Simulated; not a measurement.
# Simulated XPS, UPS and emission spectra of CBrF3, part 2 of 4

Aim: the valence spectrum of CBrF3 from He I to hard X-rays, and which orbitals make each feature.

DFT, PBE, plane-wave PAW, default files, scalar-relativistic (the session's first sound run).

So far: Starting point; Self-consistent run, DOS and bands.

## (2) Self-consistent run, DOS and bands (continued)

The intensity has structure finer than the step of the table below, so its rows give means over 2 eV, whole bins alone (the curve runs from -27.4 to 1.44 eV). Peaks (eV: height): Br K-beta valence -0.4: 100.0; Br K-beta valence, E along x -0.5: 79.6; Br K-beta valence, E along y -0.4: 85.7; Br K-beta valence, E along z -0.4: 135; Br L3-N1 -14.1: 99.9, -7.2: 27.1.

Shapes are the site's partial DOS without matrix elements, which overweights lines from ligand s bands. Intensity against emission energy less the core level's binding energy, zero at the valence-band maximum; means over each step; 7 of 13 lines; values in % of the unpolarised maximum:

```
emission energy less the core level's binding energy (eV)  Br K-beta valence  Br K-beta valence, E along x  Br K-beta valence, E along y  Br K-beta valence, E along z  Br L3-N1    F K  F K, E along x
                                                      -26              0.565                         0.651                         0.630                         0.414     0.622  0.818           0.687
                                                      -24              0.518                         0.543                         0.542                         0.470     0.700  0.560           0.473
                                                      -22              0.566                         0.578                         0.578                         0.542      1.04  0.133           0.119
                                                      -20              0.688                         0.705                         0.704                         0.655      1.82  0.117           0.111
                                                      -18              0.901                         0.944                         0.939                         0.820      4.07  0.153           0.147
                                                      -16               1.34                          1.48                          1.46                          1.08      17.0  0.268           0.268
                                                      -14               2.10                          2.43                          2.39                          1.48      71.4   1.03            1.15
                                                      -12               2.72                          3.11                          3.00                          2.04      18.4   1.60            1.39
                                                      -10               4.56                          5.37                          5.13                          3.17      15.2   10.2            8.49
                                                       -8               9.52                          11.8                          11.2                          5.50      15.4   28.8            27.3
                                                       -6               13.0                          15.0                          14.4                          9.61      10.6   9.98            10.2
                                                       -4               24.7                          26.4                          25.7                          21.9      2.51   68.3            71.4
                                                       -2               58.1                          56.2                          56.8                          61.2      2.44   23.2            24.4
                                                        0               83.8                          66.5                          71.6                           113     0.992   3.10            3.85
```

Sums over each group's atoms; left-over states aren't shared out by site. Site centres, by row:

| group | element | shell | occupied states | centre of occupied part (eV) | centre up to the window's top (eV) |
| --- | --- | --- | --- | --- | --- |
| Br1 | Br | 4s | 7.532 | -12.4 | -11.35 |
| Br1 | Br | 4p | 20.19 | -1.388 | -0.1925 |
| F5 | F | 2s | 7.338 | -22.47 | -20.1 |
| F5 | F | 2p | 21.48 | -5.386 | -3.962 |
| F9 | F | 2s | 7.342 | -22.44 | -20.06 |
| F9 | F | 2p | 21.49 | -5.351 | -3.916 |
| F13 | F | 2s | 7.314 | -22.63 | -20.17 |
| F13 | F | 2p | 21.46 | -5.566 | -4.112 |
| C17 | C | 2s | 3.547 | -18.3 | -3.485 |
| C17 | C | 2p | 9.276 | -13.41 | -0.04172 |

Shapes are the site's partial DOS without matrix elements, which overweights lines from ligand s bands. Emission peaks, by row, the first 40 of 64 rows:

```csv
line,energy (eV),height (%)
Br K-beta valence,-0.3802,100
"Br K-beta valence, E along x",-6.98,15.89
"Br K-beta valence, E along x",-0.4302,79.66
"Br K-beta valence, E along y",-6.93,14.97
"Br K-beta valence, E along y",-0.3802,85.81
"Br K-beta valence, E along z",-0.3302,134.8
Br L3-N1,-14.08,100
Br L3-N1,-10.43,20.64
Br L3-N1,-7.13,27.17
F K,-10.38,21.53
F K,-8.13,59.87
F K,-7.18,25.12
F K,-4.58,86.6
F K,-3.63,100
F K,-2.88,65.63
F K,-0.4302,6.567
"F K, E along x",-10.38,17.43
"F K, E along x",-8.18,52.55
"F K, E along x",-7.13,29.91
"F K, E along x",-4.53,89.46
"F K, E along x",-3.63,113.8
"F K, E along x",-2.88,53.01
"F K, E along x",-2.38,50.28
"F K, E along x",-0.4302,8.155
"F K, E along y",-10.38,17.11
"F K, E along y",-8.13,55.8
"F K, E along y",-7.13,29.69
"F K, E along y",-4.58,90.86
"F K, E along y",-3.63,100.9
"F K, E along y",-2.88,58.32
"F K, E along y",-2.43,48.6
"F K, E along y",-0.3802,8.385
"F K, E along z",-10.38,30.05
"F K, E along z",-8.13,71.47
"F K, E along z",-7.18,15.99
"F K, E along z",-4.58,80.77
"F K, E along z",-3.68,87.17
"F K, E along z",-2.93,85.56
C K,-26.73,5.682
C K,-24.33,48.15
```

Electrostatic potential energy in the ac plane at fractional y = 0.110, with atoms of Br and F and C within 0.2 Å of it. With pseudopotentials it is smooth inside the atoms' cores, unlike the true potential.

Values in eV, 12 rows by 16 columns, each cell a mean:
```
  5   7   7   8   8   8   7   7   7   7   7   7   7   7   7   5
-25   4   7   7   7   7   7   7   7   7   6   6   5   4  -8 -32
-11   6   7   7   7   7   6   7   7   6   4   2  -8 -19 -35 -38
  6   7   7   7   7   7   6   7   6   5   2  -9 -48 -52 -16   0
  7   7   7   7   7   7   7   7   7   5   2  -8 -32 -33 -10   5
  7   7   7   7   7   7   7   7   7   6   5   3 -24 -36  -9   7
  7   7   6   6   6   5   5   6   7   7   7   6  -1  -1   6   7
  7   6   5   4  -1 -17 -25  -8   4   7   7   7   7   7   7   7
  7   6   4   0 -34 -52 -53 -22   4   7   7   6   5   6   7   7
  7   6   5  -3 -39 -48 -31  -2   6   7   3 -19 -16   4   7   7
  7   7   6   4  -1  -1   4   6   7   7   0 -15  -2   6   7   7
  7   7   7   7   7   7   7   7   7   7   7   7   7   7   7   7
```
Columns run along a (8.0 Å; values clipped at the 3rd and 97th percentile), rows up along c (8.1 Å). Atoms in or near the plane, at fractional coordinates: Br at (0.35, 0.26), F at (0.96, 0.82), C at (0.80, 0.69).

ELF in the ac plane at fractional y = 0.110, with atoms of Br and F and C within 0.2 Å of it. It is the smooth field of the valence electrons, not physical close to the nuclei.

Values, 12 rows by 16 columns, each cell a mean:
```
0.50 0.24 0.02 0.00 0.01 0.01 0.03 0.02 0.01 0.01 0.03 0.05 0.03 0.01 0.18 0.48
0.79 0.56 0.06 0.01 0.03 0.09 0.14 0.06 0.03 0.19 0.42 0.34 0.11 0.12 0.64 0.76
0.77 0.38 0.01 0.03 0.15 0.25 0.17 0.04 0.17 0.53 0.49 0.37 0.40 0.46 0.72 0.66
0.16 0.03 0.01 0.08 0.18 0.18 0.05 0.04 0.34 0.42 0.29 0.51 0.37 0.29 0.45 0.27
0.04 0.00 0.01 0.02 0.02 0.02 0.01 0.05 0.16 0.13 0.13 0.32 0.52 0.69 0.60 0.34
0.02 0.05 0.24 0.32 0.15 0.02 0.03 0.05 0.03 0.02 0.04 0.34 0.75 0.76 0.78 0.40
0.02 0.23 0.53 0.40 0.10 0.21 0.56 0.63 0.40 0.06 0.05 0.46 0.70 0.59 0.29 0.04
0.01 0.09 0.14 0.13 0.44 0.72 0.84 0.91 0.78 0.22 0.01 0.04 0.06 0.03 0.01 0.01
0.01 0.02 0.12 0.51 0.61 0.14 0.30 0.86 0.66 0.11 0.11 0.40 0.53 0.35 0.04 0.01
0.05 0.03 0.22 0.72 0.72 0.48 0.74 0.77 0.23 0.09 0.59 0.80 0.83 0.61 0.06 0.01
0.04 0.02 0.27 0.76 0.89 0.87 0.70 0.29 0.02 0.28 0.71 0.80 0.73 0.32 0.01 0.02
0.01 0.01 0.07 0.33 0.43 0.30 0.10 0.01 0.01 0.14 0.34 0.34 0.15 0.02 0.00 0.01
```
Columns run along a (8.0 Å), rows up along c (8.1 Å). Atoms in or near the plane, at fractional coordinates: Br at (0.35, 0.26), F at (0.96, 0.82), C at (0.80, 0.69).

Valence density in the ac plane at fractional y = 0.110, with atoms of Br and F and C within 0.2 Å of it. It is the smooth field of the valence electrons, not physical close to the nuclei.

Ten steps, logarithmic in the rise over the least value, from '0' (0 e/Å³) to '9' (11 e/Å³), each cell a mean:
```
1100000000000000000001
4210000000000000000124
7410000000000000001368
8410000000000111112589
6300000000001122234689
3100000000001123455665
1000000000001123555532
0000000000001123555431
0000000000000112467641
0000000000000012478741
0001110000000002478630
0012210001100001455310
0012211122210001221000
0011112344321000000000
0001134555421000000000
0001244335420001221000
0001244344310013542100
0001345554200136763100
0001234432100147752000
0000122211000145531000
0000011100000122210000
0000000000000000000000
```
Columns run along a (8.0 Å), rows up along c (8.1 Å). Atoms in or near the plane, at fractional coordinates: Br at (0.35, 0.26), F at (0.96, 0.82), C at (0.80, 0.69).

The spectra weight each projected shell by its atomic cross section (Dirac–Hartree–Slater) and angular factor, for linear light with the analyser at 54.7° from the polarisation. Broadening, on top of any smearing of the DOS itself: a Gaussian of 0.15 eV and a Lorentzian of 0.2 eV plus 0.03 times the binding energy (full widths), Fermi edge at 77 K. Curves are cut 10 eV under the photon energy, above any shell that the free atom's threshold puts out of reach, or at the lower edge of the window: 11.2 eV at 21.2 eV, 27.4 eV at 100 eV, 27.4 eV at 600 eV, 27.4 eV at 1486.7 eV and 27.4 eV at 9251.7 eV. Dipole terms alone, which is rough above 3 keV; no background, satellites or final-state effects.

How the area divides among the shells (%):

| shell | 21.2 eV | 100 eV | 600 eV | 1486.7 eV | 9251.7 eV |
| --- | --- | --- | --- | --- | --- |
| Br 4s | 0.0 | 1.5 | 7.7 | 14.6 | 41.4 |
| Br 4p | 30.7 | 1.8 | 17.2 | 27.2 | 25.2 |
| C 2s | 0.4 | 1.6 | 1.9 | 1.5 | 0.8 |
| C 2p | 6.9 | 2.1 | 0.4 | 0.1 | 0.0 |
| F 2s | 0.0 | 15.9 | 43.3 | 44.1 | 31.1 |
| F 2p | 62.1 | 77.0 | 29.6 | 12.4 | 1.5 |

At this level the gap is 5.18 eV on the path.

## (3) With PBEsol

This step: DFT, PBEsol, plane-wave PAW, default files, scalar-relativistic.

The run is repeated with PBEsol on the same cell, to see how much the levels hang on the functional.

input.yaml reads:

```yaml
crystal:
  lattice:
    - [7.9616, 0.0, 0.0]
    - [0.0, 5.8533, 0.0]
    - [-3.0148630402, 0.0, 7.5675568613]
  atoms:
    - { symbol: Br, position: [0.6526, 0.6112, 0.2419] }
    - { symbol: Br, position: [0.3474, 0.1112, 0.2581] }
    - { symbol: Br, position: [0.3474, 0.3888, 0.7581] }
    - { symbol: Br, position: [0.6526, 0.8888, 0.7419] }
    - { symbol: F, position: [0.8255, 0.4452, 0.0408] }
    - { symbol: F, position: [0.1745, 0.9452, 0.4592] }
    - { symbol: F, position: [0.1745, 0.5548, 0.9592] }
    - { symbol: F, position: [0.8255, 0.0548, 0.5408] }
    - { symbol: F, position: [0.7244, 0.1859, 0.165] }
    - { symbol: F, position: [0.2756, 0.6859, 0.335] }
    - { symbol: F, position: [0.2756, 0.8141, 0.835] }
    - { symbol: F, position: [0.7244, 0.3141, 0.665] }
    - { symbol: F, position: [0.9601, 0.376, 0.3191] }
    - { symbol: F, position: [0.0399, 0.876, 0.1809] }
    - { symbol: F, position: [0.0399, 0.624, 0.6809] }
    - { symbol: F, position: [0.9601, 0.124, 0.8191] }
    - { symbol: C, position: [0.8023, 0.39, 0.1888] }
    - { symbol: C, position: [0.1977, 0.89, 0.3112] }
    - { symbol: C, position: [0.1977, 0.61, 0.8112] }
    - { symbol: C, position: [0.8023, 0.11, 0.6888] }
kpoints:
  mp_grid: { grid: [4, 4, 4] }
  band_path:
    path:
      - [0.0, 0.0, 0.0]
      - [0.0, 0.5, 0.0]
      - [0.0, 0.5, 0.5]
      - [0.0, 0.0, 0.5]
      - [0.0, 0.0, 0.0]
      - [-0.5, 0.0, 0.5]
      - [-0.5, 0.5, 0.5]
      - [0.0, 0.5, 0.0]
      - [-0.5, 0.5, 0.0]
      - [-0.5, 0.0, 0.0]
    npoints: 6
scf:
  occupations: { method: fermi_dirac, width: 0.02 }
  n_extra_bands: 40
hamiltonian:
  xc: pbesol
  pseudopotentials: { kind: paw }
output:
  forces: true
  stress: true
  dos:
    projected:
      site_lists:
        Br1: [0, 1, 2, 3]
        F5: [4, 5, 6, 7]
        F9: [8, 9, 10, 11]
        F13: [12, 13, 14, 15]
        C17: [16, 17, 18, 19]
    de: 0.05
    e_range: [-30, 12]
    nscf_kmesh: { grid: [6, 6, 6] }
  fatbands: true
```

On the command line:

```console
dft run input.yaml --threads 2 --pin off --max-ram 6144MiB --backend cpu --events-out ev --progress --plain --runs-dir out
```

Numbers of over 12 decimals in the logs are rounded to 6 here.

The log of the run:

```text
[...]
Crystal: 20 atoms, lattice volume = 352.661 Å³
Basis set: ecut = 420 eV, 6897 PW (Γ), exchange–correlation on 108×80×120 points (8 copies of the dense FFT grid, shifted against one another)
Bands: 104, of which v1, the nominal top of the filled ones, is band 64 counted from 1 (63 counted from 0)
Symmetry: 4 space group operations
[...]
k-points: 30 of 64
[...]
SCF iter   1: F=—  HF=-21531.850987 eV  |F-HF|=—  |Δ(HF+E_count)|=         —  Δρ=8.26e-3  dr2=1.75e-1  ethr=1.77e-3  ⟨swp⟩=7.0  Hψ=15753  notcnv=0  defer=168
[...]
SCF iter   8: F=-21531.802213 eV  HF=-21531.802213 eV  |F-HF|=4.26e-9  |Δ(HF+E_count)|=   5.26e-8  Δρ=4.27e-6  dr2=4.16e-8  ethr=7.81e-11  ⟨swp⟩=12.3  Hψ=18465  notcnv=0
SCF 1 converged in 8 iterations: F = -21531.802213 eV  dr2 = 4.16e-8
[...]
NSCF: frozen V_eff on 55 k-points
[...]
SCF converged after 8 iterations
Free energy (F): -21531.802213 eV
[...]
Internal energy: -21531.802213 eV  (E = F + TS)
E sigma→0 (E₀):  -21531.802213 eV
Fermi energy:    2.604830 eV
[...]
--- Forces (eV/Å), atoms counted from 1 ---
  atom   1  Br    -0.33380047     0.30319976     0.08781729
  atom   2  Br     0.33380047     0.30319976    -0.08781729
  atom   3  Br     0.33380047    -0.30319976    -0.08781729
  atom   4  Br    -0.33380047    -0.30319976     0.08781729
  atom   5  F      0.27325670     0.21116939    -0.21050782
  atom   6  F     -0.27325670     0.21116939     0.21050782
  atom   7  F     -0.27325670    -0.21116939     0.21050782
  atom   8  F      0.27325670    -0.21116939    -0.21050782
  atom   9  F     -0.26386194    -0.38360389    -0.00602013
  atom  10  F      0.26386194    -0.38360389     0.00602013
  atom  11  F      0.26386194     0.38360389     0.00602013
  atom  12  F     -0.26386194     0.38360389    -0.00602013
  atom  13  F      0.55612183     0.05505505     0.50658433
  atom  14  F     -0.55612183     0.05505505    -0.50658433
  atom  15  F     -0.55612183    -0.05505505    -0.50658433
  atom  16  F      0.55612183    -0.05505505     0.50658433
  atom  17  C     -0.28749852    -0.18068582    -0.39832141
  atom  18  C      0.28749852    -0.18068582     0.39832141
  atom  19  C      0.28749852     0.18068582     0.39832141
  atom  20  C     -0.28749852     0.18068582    -0.39832141
  max |Σ_I F_I| component: 2.78e-16 eV/Å
--- Stress (GPa, compression-positive) ---
        2.887595      -0.000000       0.297639
       -0.000000       2.359097       0.000000
        0.297639       0.000000       2.180242
  P = ⅓ Tr σ = 2.4756 GPa (24.756 kbar)
--- Band table (eV; the first three rows and the last of 30) ---
  k-point 0: bands = [... 60 lower, -0.2094, -0.1285, -0.0640, -0.0600, 5.1654, 5.4857, 5.7028, 5.8364, ... 36 higher]
  k-point 1: bands = [... 60 lower, -0.1750, -0.1533, -0.1268, -0.0300, 5.1986, 5.4222, 5.7632, 5.8418, ... 36 higher]
  k-point 2: bands = [... 60 lower, -0.1800, -0.1800, -0.0684, -0.0684, 5.2956, 5.2956, 5.8323, 5.8323, ... 36 higher]
  k-point 29: bands = [... 60 lower, -0.2730, -0.2730, -0.1149, -0.1149, 5.4611, 5.4611, 5.6587, 5.6587, ... 36 higher]
```

The job ended after 3.6 min (2 threads of Arm Neoverse V1, shared host; peak memory 1.5 GiB; 7.1 min of CPU time).

Numbers from this step:

```
free energy                  : -21531.8022 eV
Fermi energy                 : 2.605 eV
pressure                     : 2.476 GPa
gap on the k-mesh            : 5.167 eV
gap on the path              : 5.157 eV
least direct gap on the path : 5.211 eV
valence top on path          : 0.0097 eV
```

Electronic bands along the path, in eV, zero at the valence-band maximum; v1 is the highest filled band, c1 the lowest empty one:

```csv
point,v4,v3,v2,v1,c1,c2,c3,c4
Γ,-0.21,-0.13,-0.06,-0.06,5.17,5.49,5.71,5.84
halfway,-0.35,-0.22,-0.05,-0.02,5.27,5.56,5.80,5.85
Z,-0.32,-0.32,-0.03,-0.03,5.56,5.56,5.77,5.77
halfway,-0.34,-0.34,-0.07,-0.07,5.56,5.56,5.74,5.74
D,-0.32,-0.32,-0.15,-0.15,5.56,5.56,5.71,5.71
halfway,-0.25,-0.25,-0.11,-0.11,5.38,5.38,5.84,5.84
B,-0.18,-0.18,-0.07,-0.07,5.30,5.30,5.83,5.83
halfway,-0.17,-0.15,-0.12,-0.03,5.20,5.42,5.76,5.84
Γ,-0.21,-0.13,-0.06,-0.06,5.17,5.49,5.71,5.84
halfway,-0.18,-0.12,-0.12,-0.04,5.25,5.47,5.82,5.84
A,-0.16,-0.16,-0.07,-0.07,5.39,5.39,5.87,5.87
halfway,-0.23,-0.23,-0.09,-0.09,5.39,5.39,5.81,5.81
E,-0.27,-0.27,-0.11,-0.11,5.46,5.46,5.66,5.66
halfway,-0.31,-0.31,-0.06,-0.06,5.51,5.51,5.72,5.72
Z,-0.32,-0.32,-0.03,-0.03,5.56,5.56,5.77,5.77
halfway,-0.32,-0.32,-0.01,-0.01,5.53,5.53,5.72,5.72
C2,-0.32,-0.32,-0.01,-0.01,5.50,5.50,5.68,5.68
halfway,-0.38,-0.22,-0.08,0.00,5.30,5.57,5.75,5.84
Y2,-0.27,-0.12,-0.10,-0.08,5.27,5.56,5.82,5.86
```

Of the projections kept (Br s, Br p, F s, F p, C s, C p, not projected), the largest for each band there; the rest of the weight can lie on other orbitals:

```csv
point,v4,v3,v2,v1,c1,c2,c3,c4
Γ,Br p 0.92,Br p 0.94,Br p 0.96,Br p 0.93,Br p 0.40,Br p 0.40,Br p 0.31,Br p 0.38
Z,Br p 0.91,Br p 0.91,Br p 0.95,Br p 0.95,Br p 0.39,Br p 0.39,Br p 0.39,Br p 0.39
D,Br p 0.93,Br p 0.93,Br p 0.94,Br p 0.94,Br p 0.39,Br p 0.39,Br p 0.39,Br p 0.39
B,Br p 0.91,Br p 0.91,Br p 0.95,Br p 0.95,Br p 0.40,Br p 0.40,Br p 0.37,Br p 0.37
Γ,Br p 0.92,Br p 0.94,Br p 0.96,Br p 0.93,Br p 0.40,Br p 0.40,Br p 0.31,Br p 0.38
A,Br p 0.91,Br p 0.91,Br p 0.96,Br p 0.96,Br p 0.39,Br p 0.39,Br p 0.38,Br p 0.38
```

Maxima picked by a test of local sharpness, so broad peaks and shoulders can be missing; peaks within 0.45 eV of a curve's cut are left out. Valence peaks, by row:

| photon energy (eV) | binding energy (eV) | height (% of the maximum within 13 eV) | main shell | its share (%) |
| --- | --- | --- | --- | --- |
| 21.2 | 10.34 | 17.72 | F 2p | 86.96 |
| 21.2 | 8.142 | 59.53 | F 2p | 73.13 |
| 21.2 | 7.142 | 35.51 | F 2p | 47.57 |
| 21.2 | 4.592 | 61.61 | F 2p | 98.09 |
| 21.2 | 3.642 | 77.2 | F 2p | 92.28 |
| 21.2 | 2.842 | 47.85 | F 2p | 93.6 |
| 21.2 | 2.392 | 56.9 | Br 4p | 49.23 |
| 21.2 | 0.3916 | 100 | Br 4p | 94.73 |
| 40.8 | 26.69 | 6.131 | F 2s | 40.35 |
| 40.8 | 24.19 | 10.68 | F 2s | 55.11 |
| 40.8 | 14.09 | 6.328 | C 2p | 43.19 |
| 40.8 | 10.34 | 24.83 | F 2p | 86.29 |
| 40.8 | 8.142 | 69.84 | F 2p | 86.67 |
| 40.8 | 7.192 | 30.43 | F 2p | 77.45 |
| 40.8 | 4.592 | 84.26 | F 2p | 99.72 |
| 40.8 | 3.642 | 100 | F 2p | 99.05 |
| 40.8 | 2.892 | 63.09 | F 2p | 99.38 |
| 40.8 | 2.392 | 40.96 | F 2p | 88.39 |
| 40.8 | 0.3916 | 16.56 | Br 4p | 60.2 |
| 1487 | 26.69 | 34.71 | F 2s | 92.25 |
| 1487 | 24.19 | 76.52 | F 2s | 99.51 |
| 1487 | 14.09 | 46.43 | Br 4s | 90.07 |
| 1487 | 10.34 | 30.03 | F 2s | 55.8 |
| 1487 | 8.142 | 30.15 | F 2s | 60.23 |
| 1487 | 7.142 | 26.81 | Br 4s | 47.9 |
| 1487 | 4.592 | 15.79 | F 2p | 90.89 |
| 1487 | 3.642 | 22.78 | F 2p | 74.28 |
| 1487 | 2.342 | 37.5 | Br 4p | 78.15 |
| 1487 | 0.3416 | 100 | Br 4p | 98.32 |
| 9252 | 26.69 | 27.13 | F 2s | 93.54 |
| 9252 | 24.19 | 60.54 | F 2s | 99.67 |
| 9252 | 14.09 | 136.6 | Br 4s | 97.58 |
| 9252 | 10.34 | 37.79 | Br 4s | 58.91 |
| 9252 | 8.142 | 18.57 | F 2s | 77.46 |
| 9252 | 7.142 | 50.91 | Br 4s | 80.42 |
| 9252 | 3.692 | 8.4 | Br 4p | 65.9 |
| 9252 | 2.342 | 35.09 | Br 4p | 83.9 |
| 9252 | 0.3416 | 100 | Br 4p | 98.78 |

Spectra as before, but with a recipe of its own (widths, and in some runs the light), which changes peak heights and what is resolved: Gaussian 0.35 eV, Lorentzian 0.05 eV plus 0.03 times the binding energy, unpolarised light, analyser at 60°, Fermi edge at 300 K; some photon energies differ too.

Side by side:

```csv
quantity,this run,base run,difference
gap on the path (eV),5.1575,5.1807,-0.0232
least direct gap on the path (eV),5.211,5.2323,-0.0213
gap on the k-mesh (eV),5.1673,5.1902,-0.0229
```

At this level the gap is 5.16 eV on the path.

(Continued in part 3 of 4.)

[Logs are printed without paths, hosts, clocks, repeated set-up lines and the standing remarks that a program may print on its own settings, such as how far it seeks lower states.]

[Hosts, paths, dates, database ids (printed as entryN), source tags and the programs' standing remarks are cut or masked in the printed files.]

[Maps of the electrostatic potential energy from the program leave out the sawtooth potential of an applied field or a dipole correction, so their vacuum need not be flat; work functions include it.]

[Peak lists hold at most the 14 tallest peaks of each spectrum; further lines can be left out.]
